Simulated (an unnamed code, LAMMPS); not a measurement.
# Settings and their price: liquid aqueous FeCl2 at 298 K (168 atoms)

Density of this cell: 1.10 g/cm³. The cell holds 168 atoms: 55 O, 110 H, 1 Fe and 2 Cl. Its edges and angles: a = 11.886 Å, b = 11.886 Å, c = 11.886 Å, α = 90.0°, β = 90.0°, γ = 90.0°. 55 H2O, 1 Fe2+, 2 Cl- placed at random, at 1.1 g/cm³; overlaps pushed apart, then 10 ps at 398 K with divalent ions of Li, Roberts, Chakravorty and Merz (J. Chem. Theory Comput. 9, 2733 (2013)); Joung-Cheatham ions (J. Phys. Chem. B 112, 9020 (2008)); SPC/E water (Berendsen, Grigera and Straatsma, J. Phys. Chem. 91, 6269 (1987)). Snapshot after 20 ps at 298 K and fixed volume.

Geometry: as built.

Reference run: Kohn-Sham DFT, PBE, PAW (set soft_2), plane waves (unnamed code), cutoff 420 eV, Γ point, fermi-dirac smearing of 0.025 eV, spin polarised, started with a moment on one atom, ending at 4.0 μB in the cell.

```
r.m.s. force component                           : 0.5373 eV/Å
pressure                                         : -1.053 GPa
gap (highest filled to lowest empty level) : 0.2975 eV
SCF cycles                                       : 21
time                                             : 4.5 s on 1 × NVIDIA H100 80GB HBM3 with 6 threads of AMD EPYC 7R13 (Zen 3), shared host
```

In doubt: where a d or f shell is part filled, a hybrid can land on a higher state (in some of the runs), so the values of those runs are not to be relied on; on Fe and Co compounds r2SCAN can change the orbital order between nearby geometries, unless the shell is half filled (in some of the runs), which bears on forces and vibrations.

Q: Estimate how much each variant changes the results, and its time and memory.
- functional HSE06
- functional r2SCAN (500 eV)
- functional LDA
- functional PBE0
- functional PBEsol
- functional B3LYP

Differences are against the plane-wave reference (Kohn-Sham DFT, PBE, PAW (set soft_2), plane waves), whose r.m.s. force component is 0.537 eV/Å. Times are for 1 × NVIDIA H100 80GB HBM3 with 6 threads of AMD EPYC 7R13 (Zen 3), shared host. The reference's time includes grids, which some other runs skip.

```
                       run  Δ force, r.m.s. (meV/Å)  share of r.m.s. force (%)  Δ pressure (GPa)  Δ gap (eV)  cycles   time  host memory (GiB)  planned on the GPU (GiB)  moment (μB)
                 reference                        -                          -                 -           -      21  4.5 s                1.3                       7.6          4.0
          functional HSE06                      355                       66.1             -2.25        1.98      45   76 s                5.1                       7.8          4.0
functional r2SCAN (500 eV)                      264                       49.1             -2.28       0.293      24  8.7 s                1.8                       7.9          4.0
            functional LDA                      206                       38.3             -1.95           -      26  4.3 s                1.2                       7.6          4.0
           functional PBE0                      356                       66.3             -2.27        2.76      51   71 s                5.1                       7.8          4.0
         functional PBEsol                      117                       21.8            -0.739     -0.0632      21  4.3 s                1.3                       7.6          4.0
          functional B3LYP                      329                       61.3             -1.42        2.21      64   77 s                5.1                       7.8          4.0
```

Among the changes of functional, dispersion, potentials or spin set against this reference that can be judged, functional LDA moves the forces most, by 206 meV/Å r.m.s. (38 %). Left aside, for changing more than the model or being in doubt: functional HSE06 (355 meV/Å), functional r2SCAN (500 eV) (264 meV/Å), functional PBE0 (356 meV/Å) and functional B3LYP (329 meV/Å). The gap changes by +1.98 eV with HSE06. In the spin-polarised runs the search for a state of lower energy was switched off. The run was spin polarised, started with a moment on one atom, ending at 4.0 μB in the cell; that starting order needn't be the real material's, and it bears on forces, charges and levels. Without a Hubbard term or exact exchange, open shells on Fe are likely too delocalised.

[Logs are printed without paths, hosts, clocks, repeated set-up lines and the standing remarks that a program may print on its own settings, such as how far it seeks lower states.]

[Hosts, paths, dates, database ids (printed as entryN), source tags and the programs' standing remarks are cut or masked in the printed files.]
